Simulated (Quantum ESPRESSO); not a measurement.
## LiF (Griceite): heat capacity C_V against temperature, fitted and tested on a withheld row

System: LiF (Griceite), 1 Li and 1 F in the cell, space group Fm-3m. Cell as run: a = 2.872, b = 2.872, c = 2.872 Å, angles 60.0, 60.0, 60.0°, 2 atoms. From the study “LiF (Griceite): phonons by linear response”.

Method: DFT PBE, scalar-relativistic, plane waves, PseudoDojo norm-conserving pseudopotentials (Quantum ESPRESSO 7.5). Settings shared by all rows: cutoff 92 Ry, 12×12×12 k-mesh, fixed occupations, 4×4×4 q-mesh, acoustic sum rule “crystal”, DOS mesh 19×19×19. These are harmonic frequencies at zero temperature: anharmonic shifts and linewidths and thermal expansion are left out.

Harmonic thermodynamic functions per atom, summed over the density of states scaled to three modes an atom; melting is ignored.

Computed values, one withheld:

| temperature (K) | heat capacity C_V (J/mol-atom/K) |
| --- | --- |
| 0 | 0.00 |
| 50 | 1.21 |
| 100 | 7.47 |
| 200 | 16.87 |
| 300 | 20.67 |
| 400 | 22.36 |
| 500 | 23.23 |
| 600 | 23.73 |
| 700 | ? |
| 800 | 24.25 |
| 900 | 24.39 |
| 1000 | 24.49 |

**Question.** Choose a law, fit it, and give the withheld heat capacity C_V (temperature = 700 K).

**Law.** At high temperature the harmonic heat capacity approaches 3R as C_V = 3R (1 − Θ²/20T² + b/T⁴), a parabola in 1/T², with Θ the second-moment Debye temperature. Only rows above 0.85 × 3R are used. In symbols, C_V = c0 + c1 w + c2 w², w = 10⁴/T², with heat capacity C_V in J/mol-atom/K.

**Fit.** Least squares on 6 rows gives c0 = 24.9385, c1 = -45.2571 and c2 = 63.9476.

```csv
temperature (K),w,computed,fit,computed − fit
400,0.0625,22.36,22.360,0.000
500,0.04,23.23,23.231,-0.001
600,0.027778,23.73,23.731,-0.001
800,0.015625,24.25,24.247,0.003
900,0.012346,24.39,24.390,0.000
1000,0.01,24.49,24.492,-0.002
```

The intercept, 24.94, stands against 3R = 24.94 J/(mol K). From the linear term, Θ = √(−20 × 10⁴ c1 / c0) = 602 K.

**Prediction.** At temperature = 700 K, w = 0.020408, so the law predicts 24.042 J/mol-atom/K. The computed value is 24.04 J/mol-atom/K, within one unit of its last digit of the prediction. The row lies between fitted rows, so this is an interpolation. The miss is of the size of the rounding of the printed values.

Measured cost of this study's runs, whether or not they are used above (PBE, LiF, 2 atoms, k-mesh 12×12×12, cutoff 92 Ry), on shared hosts:

| program | run | q-mesh | hardware | wall time |
| --- | --- | --- | --- | --- |
| Quantum ESPRESSO's pw.x | SCF | – | 4 MPI ranks of Intel Xeon Platinum 8375C at 2.90GHz (Ice Lake) | 4.6 s |
| Quantum ESPRESSO's ph.x | phonons by linear response | 4×4×4 | 4 MPI ranks of Intel Xeon Platinum 8375C at 2.90GHz (Ice Lake) | 21 min |
| Quantum ESPRESSO's matdyn.x | phonon density of states | 4×4×4 | 1 thread of Intel Xeon Platinum 8375C at 2.90GHz (Ice Lake) | 12 s |

Each time is that of one step. Some steps read the files of earlier runs, which need not all be listed here.

[Host names and launcher messages were left out of these logs when they were recorded.]

[Logs are printed without paths, hosts, clocks, repeated set-up lines and the standing remarks that a program may print on its own settings, such as how far it seeks lower states.]

[Hosts, paths, dates, database ids (printed as entryN), source tags and the programs' standing remarks are cut or masked in the printed files.]
